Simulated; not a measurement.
# Ru_Mg (+1) in a 54-atom cell of MgO (Fm-3m)

Aim: the structure, spin and electronic states of Ru_Mg in MgO (Fm-3m) with charge +1. The model is a cell of 54 host atoms with 1 Mg taken out and 1 Ru put in.

Method: plane-wave PAW DFT, r2SCAN; relaxation and single points of a defect supercell at fixed charge in a uniform background.

## 1. The starting structure

The cell holds 54 atoms: 26 Mg, 27 O and 1 Ru. Cell: a = 8.925 Å, b = 8.925 Å, c = 8.925 Å, α = 60.0°, β = 60.0°, γ = 60.0°. It derives from MgO (space group Fm-3m). Nearest the centre at fractional (0.667, 0.667, 0.333): Ru51 at 0.00 Å, O28 at 2.10 Å, O32 at 2.10 Å, O44 at 2.10 Å, O50 at 2.10 Å, O46 at 2.10 Å, O34 at 2.10 Å, Mg35 at 2.98 Å. The cell carries charge +1.

The host's dielectric constants go in as inputs: 3.24 for the electrons alone, 10.37 with the ions, from a response run on this crystal (DFPT, PBEsol) at that run's own cell.

The cell's shortest repeat is 8.9 Å.

The total moment is held at 1 μB.

## 2. Relaxing the atoms, r2SCAN

Random displacements of about 0.05 Å break the site symmetry at the start, so that the relaxation can reach a distorted minimum if there is one. Forces are taken at one point at (¼, ¼, ¼). The cell holds 1 electron fewer than the neutral one, with a uniform background that keeps it neutral on the whole. The electron count is odd, so at least one spin is unpaired; this run locks the moment at 1 μB.

Input file qp1_M1.relax/input.yaml:

```yaml
crystal:
  lattice:
    - [0.0, 6.31124291, 6.31124291]
    - [6.31124291, 0.0, 6.31124291]
    - [6.31124291, 6.31124291, 0.0]
  atoms:
    - { symbol: Mg, position: [0.0, 0.0, 0.0] }
    - { symbol: O, position: [0.16666667, 0.16666667, 0.16666667] }
    - { symbol: Mg, position: [0.0, 0.0, 0.33333333] }
    - { symbol: O, position: [0.16666667, 0.16666667, 0.5] }
    - { symbol: Mg, position: [0.0, 0.0, 0.66666667] }
    - { symbol: O, position: [0.16666667, 0.16666667, 0.83333333] }
    - { symbol: Mg, position: [0.0, 0.33333333, 0.0] }
    - { symbol: O, position: [0.16666667, 0.5, 0.16666667] }
    - { symbol: Mg, position: [0.0, 0.33333333, 0.33333333] }
    - { symbol: O, position: [0.16666667, 0.5, 0.5] }
    - { symbol: Mg, position: [0.0, 0.33333333, 0.66666667] }
    - { symbol: O, position: [0.16666667, 0.5, 0.83333333] }
    - { symbol: Mg, position: [0.0, 0.66666667, 0.0] }
    - { symbol: O, position: [0.16666667, 0.83333333, 0.16666667] }
    - { symbol: Mg, position: [0.0, 0.66666667, 0.33333333] }
    - { symbol: O, position: [0.16666667, 0.83333333, 0.5] }
    - { symbol: Mg, position: [0.0, 0.66666667, 0.66666667] }
    - { symbol: O, position: [0.16666667, 0.83333333, 0.83333333] }
    - { symbol: Mg, position: [0.33333333, 0.0, 0.0] }
    - { symbol: O, position: [0.5, 0.16666667, 0.16666667] }
    - { symbol: Mg, position: [0.33333333, 0.0, 0.33333333] }
    - { symbol: O, position: [0.5, 0.16666667, 0.5] }
    - { symbol: Mg, position: [0.33333333, 0.0, 0.66666667] }
    - { symbol: O, position: [0.5, 0.16666667, 0.83333333] }
    - { symbol: Mg, position: [0.33333333, 0.33333333, 0.0] }
    - { symbol: O, position: [0.5, 0.5, 0.16666667] }
    - { symbol: Mg, position: [0.33333333, 0.33333333, 0.33333333] }
    - { symbol: O, position: [0.5, 0.5, 0.5] }
    - { symbol: Mg, position: [0.33333333, 0.33333333, 0.66666667] }
    - { symbol: O, position: [0.5, 0.5, 0.83333333] }
    - { symbol: Mg, position: [0.33333333, 0.66666667, 0.0] }
    - { symbol: O, position: [0.5, 0.83333333, 0.16666667] }
    - { symbol: Mg, position: [0.33333333, 0.66666667, 0.33333333] }
    - { symbol: O, position: [0.5, 0.83333333, 0.5] }
    - { symbol: Mg, position: [0.33333333, 0.66666667, 0.66666667] }
    - { symbol: O, position: [0.5, 0.83333333, 0.83333333] }
    - { symbol: Mg, position: [0.66666667, 0.0, 0.0] }
    - { symbol: O, position: [0.83333333, 0.16666667, 0.16666667] }
    - { symbol: Mg, position: [0.66666667, 0.0, 0.33333333] }
    - { symbol: O, position: [0.83333333, 0.16666667, 0.5] }
    - { symbol: Mg, position: [0.66666667, 0.0, 0.66666667] }
    - { symbol: O, position: [0.83333333, 0.16666667, 0.83333333] }
    - { symbol: Mg, position: [0.66666667, 0.33333333, 0.0] }
    - { symbol: O, position: [0.83333333, 0.5, 0.16666667] }
    - { symbol: Mg, position: [0.66666667, 0.33333333, 0.33333333] }
    - { symbol: O, position: [0.83333333, 0.5, 0.5] }
    - { symbol: Mg, position: [0.66666667, 0.33333333, 0.66666667] }
    - { symbol: O, position: [0.83333333, 0.5, 0.83333333] }
    - { symbol: Mg, position: [0.66666667, 0.66666667, 0.0] }
    - { symbol: O, position: [0.83333333, 0.83333333, 0.16666667] }
    - { symbol: Ru, position: [0.66666667, 0.66666667, 0.33333333], spin: 1.0 }
    - { symbol: O, position: [0.83333333, 0.83333333, 0.5] }
    - { symbol: Mg, position: [0.66666667, 0.66666667, 0.66666667] }
    - { symbol: O, position: [0.83333333, 0.83333333, 0.83333333] }
  host:
    repeats: [3, 3, 3]
    atoms:
      - { symbol: Mg, position: [0.0, 0.0, 0.0] }
      - { symbol: O, position: [0.5, 0.5, 0.5] }
total_charge: 1
basis:
  ecutwfc: 500
  xc_grid: 2
hamiltonian:
  xc: r2scan
  pseudopotentials: { kind: paw, paw: { folder: soft_1 } }
kpoints:
  mp_grid: { grid: [1, 1, 1], shift: [0.25, 0.25, 0.25] }
magnetization:
  spin_polarized: true
  initial_magnetization: 1
  spin_locking: { lock_magnetization: hard }
scf:
  occupations: { method: fixed }
  max_iter: 80
output:
  forces: true
  charged_corrections:
    epsilon: 3.24
    static_epsilon: 10.37
    defect_position: [0.666667, 0.666667, 0.333333]
relax:
  f_tol: 0.02
  max_steps: 80
  random_displacement: { amplitude: 0.05, seed: 7939 }
checkpoint:
  write: "../qp1_M1.relax.run"
  compress: false
  write_wavefunctions: true
  write_every: 100000
```

The run is started by

```sh
$ dft run input.yaml --threads 4 --pin off --max-ram 15073MiB --backend cpu --events-out ev --progress --plain --runs-dir out
```

Numbers of over 12 decimals in the logs are rounded to 6 here.

The log of the run:

```text
[... repeated set-up lines and file paths are left out, and long positions are rounded to six places ...]
Warning: This run holds its total moment fixed (magnetization.spin_locking.lock_magnetization: hard) and mixes its density by anderson or broyden (scf.mixing.algorithm, typed or taken by auto). [...]
Engine: dft, aarch64-unknown-linux-gnu
Pseudopotentials: kind: paw
Pseudopotential: Mg, paw, valence charge 10, recommended cutoff 500 eV (meta_gga), soft_1/Mg.paw
Pseudopotential: O, paw, valence charge 6, recommended cutoff 500 eV (meta_gga), soft_1/O.paw
Pseudopotential: Ru, paw, valence charge 16, recommended cutoff 500 eV (meta_gga), soft_1/Ru.paw
Functional definition: r2SCAN
  parameter k0 = 0.174
  parameter k1 = 0.065
  parameter a1 = 4.9479
  exchange = r2scan_x(k0 = k0, k1 = k1, a1 = a1)
  correlation = r2scan_c
Crystal: 54 atoms, lattice volume = 502.776 Å³
Basis set: ecut = 500 eV, 12675 PW (Γ), exchange–correlation on 144×144×144 points (8 copies of the dense FFT grid, shifted against one another)
Bands: 273, of which v1, the nominal top of the filled ones, is band 219 counted from 1 (218 counted from 0)
Symmetry: 1 space group operations
k-points: 1
Non-local potential: Mg, projectors of the file, l = 0: 3, l = 1: 2, l = 2: 1
Non-local potential: O, projectors of the file, l = 0: 2, l = 1: 2, l = 2: 1
Non-local potential: Ru, projectors of the file, l = 0: 3, l = 1: 2, l = 2: 2, l = 3: 1
PAW form: soft (Blöchl's): semilocal exchange-correlation on the pseudo side does not see the compensation charge
PAW frozen core: Mg, regenerated for the run's functional (the file was generated under x = pbe(κ = 0.804, μ = 0.219515), c = pbe(β = 0.066725))
PAW frozen core: O, regenerated for the run's functional (the file was generated under x = pbe(κ = 0.804, μ = 0.219515), c = pbe(β = 0.066725))
PAW frozen core: Ru, regenerated for the run's functional (the file was generated under x = pbe(κ = 0.804, μ = 0.219515), c = pbe(β = 0.066725))
PAW one-centre angular grid: Mg, 302 points (default); XC on 224 Gauss nodes
PAW one-centre angular grid: O, 302 points (default); XC on 160 Gauss nodes
PAW one-centre angular grid: Ru, 590 points (default); XC on 160 Gauss nodes
Initial density: superposition of atomic densities (chi_scale 0.1, normalization cell, long waves kept (reshape's long-wave potential 0.26 eV rms))
Starting moments: Σ|m| = 1 μB on 1 of 54 sites
Initial wavefunctions: pseudopotential atomic-orbital guess
Functional: x = r2scan, c = r2scan; τ floored in thin density (d = 2e-4 eV/Å³)
SCF iter   1: F=—  HF=-71416.421347 eV  |F-HF|=—  |Δ(HF+E_count)|=         —  Δρ=5.25e-2 (↑4.82e-2 ↓5.25e-2)  dr2=6.01e1  dr2_τ=8.23e-1  dr2_m=4.57e-1  M=1.000 μB ∫|m|=2.655 μB  β_m=1.20  ethr=3.10e-3  ⟨swp⟩=5.0  Hψ=1554  notcnv=0  defer=103
preconditioner: auto → Resta (q_TF=auto, 2.665 Å⁻¹)  ε∞=3.2  [insulator: Δε(μ)=0.043 eV  Ē_g=16.730 eV  n_scr=168 (ndim 8)  ℏωp=24.6 eV  f_vac=0.000  ε∞_Penn≈3.2]
spin=Collinear: Resta preconditioning applied to the charge; magnetization (m = ρ↑ − ρ↓) channel mixes plain (no charge-response kernel on spin).
SCF iter   2: F=—  HF=-71416.804749 eV  |F-HF|=—  |Δ(HF+E_count)|=   3.83e-1  Δρ=3.49e-2 (↑3.18e-2 ↓3.49e-2)  dr2=1.17e1  dr2_τ=3.47e-1  dr2_m=4.81e-1  M=1.000 μB ∫|m|=1.321 μB  β_m=1.20  ethr=3.10e-3  ⟨swp⟩=3.5  Hψ=987  notcnv=0  defer=102  κ⁻¹=1.0e0(r=1)
SCF iter   3: F=—  HF=-71419.211923 eV  |F-HF|=—  |Δ(HF+E_count)|=    2.41e0  Δρ=2.20e-2 (↑2.20e-2 ↓2.13e-2)  dr2=5.49e0  dr2_τ=6.15e-2  dr2_m=3.67e-2  M=1.000 μB ∫|m|=1.157 μB  β_m=1.20  ethr=2.68e-3  ⟨swp⟩=2.5  Hψ=975  notcnv=0  defer=104  κ⁻¹=6.1e-2(r=2)
SCF iter   4: F=—  HF=-71421.408891 eV  |F-HF|=—  |Δ(HF+E_count)|=    2.20e0  Δρ=8.91e-3 (↑8.91e-3 ↓8.83e-3)  dr2=9.91e-1  dr2_τ=1.69e-2  dr2_m=1.12e-2  M=1.000 μB ∫|m|=1.151 μB  β_m=1.20  ethr=1.26e-3  ⟨swp⟩=2.5  Hψ=970  notcnv=0  defer=105  κ⁻¹=2.1e-2(r=3)
SCF iter   5: F=—  HF=-71422.132954 eV  |F-HF|=—  |Δ(HF+E_count)|=   7.24e-1  Δρ=3.59e-3 (↑3.59e-3 ↓3.59e-3)  dr2=1.20e-1  dr2_τ=2.37e-3  dr2_m=9.93e-4  M=1.000 μB ∫|m|=1.138 μB  β_m=1.20  ethr=2.27e-4  ⟨swp⟩=2.0  Hψ=833  notcnv=0  defer=105  κ⁻¹=1.8e-3(r=4)
SCF iter   6: F=—  HF=-71422.179170 eV  |F-HF|=—  |Δ(HF+E_count)|=   4.62e-2  Δρ=2.14e-3 (↑1.89e-3 ↓2.14e-3)  dr2=3.58e-2  dr2_τ=5.56e-4  dr2_m=6.38e-4  M=1.000 μB ∫|m|=1.130 μB  β_m=1.20  ethr=2.74e-5  ⟨swp⟩=2.0  Hψ=973  notcnv=0  defer=105  κ⁻¹=4.5e-4(r=5)
SCF iter   7: F=—  HF=-71422.195011 eV  |F-HF|=—  |Δ(HF+E_count)|=   1.58e-2  Δρ=1.35e-3 (↑9.15e-4 ↓1.35e-3)  dr2=8.62e-3  dr2_τ=1.35e-4  dr2_m=3.12e-4  M=1.000 μB ∫|m|=1.127 μB  β_m=1.20  ethr=8.18e-6  ⟨swp⟩=2.5  Hψ=887  notcnv=0  defer=105  κ⁻¹=5.1e-5(r=6)
SCF iter   8: F=—  HF=-71422.200583 eV  |F-HF|=—  |Δ(HF+E_count)|=   5.57e-3  Δρ=1.18e-3 (↑7.54e-4 ↓1.18e-3)  dr2=5.51e-3  dr2_τ=6.54e-5  dr2_m=2.60e-4  M=1.000 μB ∫|m|=1.127 μB  β_m=1.20  ethr=1.97e-6  ⟨swp⟩=2.0  Hψ=834  notcnv=0  defer=105  κ⁻¹=1.0e-5(r=7)
SCF iter   9: F=—  HF=-71422.203051 eV  |F-HF|=—  |Δ(HF+E_count)|=   2.47e-3  Δρ=1.07e-3 (↑6.47e-4 ↓1.07e-3)  dr2=4.43e-3  dr2_τ=4.32e-5  dr2_m=2.31e-4  M=1.000 μB ∫|m|=1.128 μB  β_m=1.20  ethr=1.26e-6  ⟨swp⟩=2.0  Hψ=834  notcnv=0  defer=105  κ⁻¹=3.1e-6(r=8)
SCF iter  10: F=—  HF=-71422.204804 eV  |F-HF|=—  |Δ(HF+E_count)|=   1.75e-3  Δρ=1.03e-3 (↑5.91e-4 ↓1.03e-3)  dr2=4.12e-3  dr2_τ=3.98e-5  dr2_m=2.36e-4  M=1.000 μB ∫|m|=1.127 μB  β_m=1.20  ethr=1.01e-6  ⟨swp⟩=3.0  Hψ=836  notcnv=0  defer=105  κ⁻¹=1.0e-5(r=8)
SCF iter  11: F=—  HF=-71422.205197 eV  |F-HF|=—  |Δ(HF+E_count)|=   3.92e-4  Δρ=1.03e-3 (↑5.87e-4 ↓1.03e-3)  dr2=4.15e-3  dr2_τ=3.93e-5  dr2_m=2.38e-4  M=1.000 μB ∫|m|=1.127 μB  β_m=1.20  ethr=9.44e-7  ⟨swp⟩=2.0  Hψ=831  notcnv=0  defer=105  κ⁻¹=1.0e-6(r=8)
SCF iter  12: F=—  HF=-71422.204190 eV  |F-HF|=—  |Δ(HF+E_count)|=   1.01e-3  Δρ=1.02e-3 (↑5.88e-4 ↓1.02e-3)  dr2=4.07e-3  dr2_τ=3.96e-5  dr2_m=2.36e-4  M=1.000 μB ∫|m|=1.127 μB  β_m=1.20  ethr=9.44e-7  ⟨swp⟩=2.0  Hψ=834  notcnv=0  defer=105  κ⁻¹=8.7e-2(r=7)
SCF iter  13: F=—  HF=-71422.207981 eV  |F-HF|=—  |Δ(HF+E_count)|=   3.79e-3  Δρ=1.16e-3 (↑6.53e-4 ↓1.16e-3)  dr2=4.88e-3  dr2_τ=1.62e-4  dr2_m=1.13e-3  M=1.000 μB ∫|m|=1.132 μB  β_m=1.20  ethr=9.32e-7  ⟨swp⟩=3.0  Hψ=1223  notcnv=0  defer=105
Mixer restart at iter 13: flushing history
SCF iter  14: F=—  HF=-71422.209290 eV  |F-HF|=—  |Δ(HF+E_count)|=   1.31e-3  Δρ=9.79e-4 (↑5.79e-4 ↓9.79e-4)  dr2=4.51e-3  dr2_τ=3.86e-5  dr2_m=2.13e-4  M=1.000 μB ∫|m|=1.129 μB  β_m=1.20  ethr=9.32e-7  ⟨swp⟩=2.0  Hψ=834  notcnv=0  defer=105  κ⁻¹=1.0e0(r=1)
[...]
SCF iter   1: F=—  HF=-71423.254798 eV  |F-HF|=—  |Δ(HF+E_count)|=         —  Δρ=2.61e-4 (↑2.32e-4 ↓2.61e-4)  dr2=5.39e-4  dr2_τ=8.47e-4  dr2_m=8.38e-6  M=1.000 μB ∫|m|=1.127 μB  β_m=1.20  ethr=1.22e-6  ⟨swp⟩=4.5  Hψ=974  notcnv=0  defer=105
SCF iter   2: F=—  HF=-71423.255034 eV  |F-HF|=—  |Δ(HF+E_count)|=   2.36e-4  Δρ=1.77e-4 (↑1.76e-4 ↓1.77e-4)  dr2=2.89e-4  dr2_τ=5.86e-6  dr2_m=1.30e-7  M=1.000 μB ∫|m|=1.127 μB  β_m=1.20  ethr=1.23e-7  ⟨swp⟩=2.0  Hψ=969  notcnv=0  defer=105  κ⁻¹=1.0e0(r=1)
SCF iter   3: F=—  HF=-71423.255077 eV  |F-HF|=—  |Δ(HF+E_count)|=   4.29e-5  Δρ=8.45e-5 (↑8.44e-5 ↓8.45e-5)  dr2=6.86e-5  dr2_τ=1.52e-6  dr2_m=9.87e-8  M=1.000 μB ∫|m|=1.127 μB  β_m=1.20  ethr=6.61e-8  ⟨swp⟩=2.0  Hψ=856  notcnv=0  defer=101  κ⁻¹=8.9e-2(r=2)
SCF iter   4: F=—  HF=-71423.255712 eV  |F-HF|=—  |Δ(HF+E_count)|=   6.35e-4  Δρ=1.93e-5 (↑1.90e-5 ↓1.93e-5)  dr2=4.10e-6  dr2_τ=5.55e-8  dr2_m=9.26e-9  M=1.000 μB ∫|m|=1.127 μB  β_m=1.20  ethr=1.57e-8  ⟨swp⟩=2.0  Hψ=880  notcnv=0  defer=101  κ⁻¹=2.8e-3(r=3)
SCF iter   5: F=—  HF=-71423.255714 eV  |F-HF|=—  |Δ(HF+E_count)|=   1.57e-6  Δρ=1.05e-5 (↑1.05e-5 ↓1.02e-5)  dr2=9.29e-7  dr2_τ=1.56e-8  dr2_m=4.14e-9  M=1.000 μB ∫|m|=1.127 μB  β_m=1.20  ethr=9.37e-10  ⟨swp⟩=2.0  Hψ=856  notcnv=0  defer=101  κ⁻¹=5.4e-4(r=4)
SCF iter   6: F=—  HF=-71423.255714 eV  |F-HF|=—  |Δ(HF+E_count)|=   3.52e-7  Δρ=5.55e-6 (↑5.37e-6 ↓5.55e-6)  dr2=2.36e-7  dr2_τ=5.21e-9  dr2_m=1.39e-9  M=1.000 μB ∫|m|=1.127 μB  β_m=1.20  ethr=2.13e-10  ⟨swp⟩=2.0  Hψ=829  notcnv=0  defer=101  κ⁻¹=1.1e-4(r=5)
SCF iter   7: F=-71423.255714 eV  HF=-71423.255714 eV  |F-HF|=1.54e-8  |Δ(HF+E_count)|=   1.15e-7  Δρ=2.02e-6 (↑1.84e-6 ↓2.02e-6)  dr2=3.10e-8  dr2_τ=7.66e-10  dr2_m=3.03e-10  M=1.000 μB ∫|m|=1.127 μB  ethr=2.29e-11  ⟨swp⟩=3.5  Hψ=1405  notcnv=0
SCF 6 converged in 7 iterations: F = -71423.255714 eV  dr2 = 3.10e-8
relax step   6: F+E_penalty+E_count = -71423.25571434 eV  Δ(F+E_penalty+E_count) = -1.224e-3 eV  max|allowed force component| = 1.860e-2 eV/Å  Δτ_max = 0.0039 Å  (7 SCF iters, accepted)
NSCF: frozen V_eff on 1 k-points
the band table was solved once a step of the walk had ended and its energy, with any forces and stress, was formed, with the checks that follow a solve (2256 applications of the Hamiltonian). They found nothing against the state; [...]
iter 1 solved again at ethr=7.09e-12 eV; its pass at ethr=3.10e-3 eV (dr2=3.10e-8 eV) is discarded
SCF iter   1: F=—  HF=-71423.255714 eV  |F-HF|=—  |Δ(HF+E_count)|=         —  Δρ=2.02e-6 (↑1.84e-6 ↓2.02e-6)  dr2=3.11e-8  dr2_τ=7.66e-10  dr2_m=3.03e-10  M=1.000 μB ∫|m|=1.127 μB  β_m=1.20  ethr=7.09e-12  ⟨swp⟩=1.0  Hψ=1516  notcnv=0
SCF iter   2: F=-71423.255714 eV  HF=-71423.255714 eV  |F-HF|=1.01e-8  |Δ(HF+E_count)|=   8.61e-9  Δρ=1.48e-6 (↑1.39e-6 ↓1.48e-6)  dr2=1.72e-8  dr2_τ=4.04e-10  dr2_m=4.97e-11  M=1.000 μB ∫|m|=1.127 μB  ethr=7.09e-12  ⟨swp⟩=3.0  Hψ=1371  notcnv=0
SCF 7 converged in 2 iterations: F = -71423.255714 eV  dr2 = 1.72e-8
NSCF: frozen V_eff on 1 k-points
the band table was solved once a step of the walk had ended and its energy, with any forces and stress, was formed, with the checks that follow a solve (1589 applications of the Hamiltonian). They found nothing against the state; [...]
SCF converged after 2 iterations
Stability not checked: this state was not tested for a lower state beside it, because the mixer in use, unlike msr1, does not test its closes by its own steps (another_mixer; see scf.mixing.algorithm and scf.lower_state_search)
Magnetization: 1.0000 μB (219.0000 up, 218.0000 down)
Absolute magnetization: 1.1255 μB (∫|ρ↑−ρ↓|, with the PAW one-centre terms)
Spin contamination: 0.0034 ħ² per cell (⟨S²⟩ above its minimum at these occupations)
Per-site moments (μB) at R_I (Å): [(-5.865836686623814e-5, 0.858867), (-0.000467256, 0.862899), (7.401107663395485e-6, 0.868183), [... 51 left out ...]
Free energy (F): -71423.255714 eV
Harris-Foulkes:  -71423.255714 eV  (|F-HF|=1.01e-8)
Internal energy: -71423.255714 eV  (E = F + TS)
E sigma→0 (E₀):  -71423.255714 eV
Fermi energy:    9.924128 (↑ 9.601368, ↓ 9.924128) eV
--- Per-component energies (eV) ---
  E_band       = -8251.135517
  E_kinetic    = 6977.512931
  E_local      = -45823.414690  (includes V_loc(G=0)·N_el)
  E_nonlocal   = 6879.553142
  E_hartree    = 15251.833730
  E_xc         = -2791.030852
  E_vxc        = -4022.465977  (∫ρ·V_xc dr)
  E_paw        = -15885.877639  (= ΣΔE_a)
  E_vpaw       = -3023.968944  (= ΣTr[D̂ρ^β])
  E_aug_tail   = 0.008630  (compensation charges beyond the density's cutoff)
  E_vtau       = 257.973362  (kinetic-family band-sum trace: ∫τ·v_τ [+ j·A + Jᵃ·Aᵃ] dr)
  E_ewald      = -36029.986193
  E_core_change = -1.854772  (= ΣΔE_core)
  E_smearing   = -0.000000  (= −TS)
  E_closure    = -0.000000  (closes the sum)
  E_deformation_potential = 18.685917  (in the stress; not in F)
  Σ components = -71423.255714   (vs F -71423.255714, Δ=0.00e0)
--- Forces (eV/Å), atoms counted from 1 ---
  atom   1  Mg     0.00446161     0.00387725    -0.00551226
  atom   2  O     -0.00520931     0.00621042    -0.00004479
  [... 25 atoms left out ...]
  atom  28  O     -0.00215321     0.00246138    -0.00542053
  [... 3 atoms left out ...]
  atom  32  O     -0.00537559    -0.00898128    -0.00015492
  [... 1 atom left out ...]
  atom  34  O     -0.01712947     0.00279242     0.00019436
  atom  35  Mg     0.00468625    -0.00674031     0.00680144
  [... 8 atoms left out ...]
  atom  44  O      0.00524739     0.00790682    -0.00107889
  [... 1 atom left out ...]
  atom  46  O     -0.00090604     0.00979822     0.00165276
  atom  47  Mg    -0.00484707    -0.00374965     0.00630027
  [... 2 atoms left out ...]
  atom  50  O     -0.00508583    -0.00082224     0.01824214
  atom  51  Ru     0.01541665    -0.00821949    -0.00853462
  [... 1 atom left out ...]
  atom  53  Mg     0.00456865     0.00110146     0.00812660
  [... 1 atom left out ...]
  max |Σ_I F_I| component: 2.96e-2 eV/Å
--- Charged-cell corrections in eV (Makov–Payne, q = +1.000 e, ε = 10.370) ---
  F (periodic)     = -71423.255714  (uncorrected; the corrections below are reported, never added to it)
  E_corr1          = +0.252188  (monopole, q²α_M/2εL)
  F Makov-Payne    = -71423.003526  (F + E_corr1; no measured alignment; for a localised charge, not one spread in a band: unchecked)
  no potential alignment in this run, which stands beside a crystal: run the host's input off dft write-host-input, and read the two finished runs by dft place-levels (neither reads a slab, a wire or a sheet, whose cell leaves a vacuum)
--- Band table (eV) ---
  k-point 0 ↑: bands = ["-66.8912", "-66.8890", "-66.8768", "-66.8749", [... 265 left out ...] "21.4786", "21.7184", "21.7894", "21.7983"]
  k-point 0 ↓: bands = ["-66.8910", "-66.8888", "-66.8764", "-66.8745", [... 265 left out ...] "21.4877", "21.7272", "21.7968", "21.8169"]
--- Relaxed structure (6 steps of the walk, 5 accepted, 0 SCFs on fresh bases) ---
  F+E_penalty+E_count = -71423.25571434 eV   max|allowed force component| = 1.860e-2 eV/Å
  atoms:
    - { symbol: Mg, position: [0.002346, 0.000551, -0.001876] }
    - { symbol: O, position: [0.168188, 0.164530, 0.166041] }
    [... 25 atoms left out ...]
    - { symbol: O, position: [0.503078, 0.501460, 0.497917] }
    [... 3 atoms left out ...]
    - { symbol: O, position: [0.503108, 0.830060, 0.169347] }
    [... 1 atom left out ...]
    - { symbol: O, position: [0.497846, 0.834439, 0.502271] }
    - { symbol: Mg, position: [0.331598, 0.666567, 0.669008] }
    [... 8 atoms left out ...]
    - { symbol: O, position: [0.836548, 0.496620, 0.164341] }
    [... 1 atom left out ...]
    - { symbol: O, position: [0.831372, 0.500876, 0.497329] }
    - { symbol: Mg, position: [0.667183, 0.328395, 0.670447] }
    [... 2 atoms left out ...]
    - { symbol: O, position: [0.831315, 0.829460, 0.168808] }
    - { symbol: Ru, position: [0.667291, 0.665454, 0.333317] }
    [... 1 atom left out ...]
    - { symbol: Mg, position: [0.665933, 0.666588, 0.668823] }
    [... 1 atom left out ...]
```

The job ended after 3.8 min (4 threads of Arm Neoverse V2, shared host; peak memory 2.5 GiB; 15 min of CPU time).

(Part 1 of 2 ends here.)

[Logs are printed without paths, hosts, clocks, repeated set-up lines and the standing remarks that a program may print on its own settings, such as how far it seeks lower states.]

[Hosts, paths, dates, database ids (printed as entryN), source tags and the programs' standing remarks are cut or masked in the printed files.]

[A defect's name tells the site on which it was built; relaxed atoms can leave that site.]

[For some hosts the program warned that the k-mesh of the response run may be too coarse for force constants and the static dielectric constant; such warnings are not shown here.]
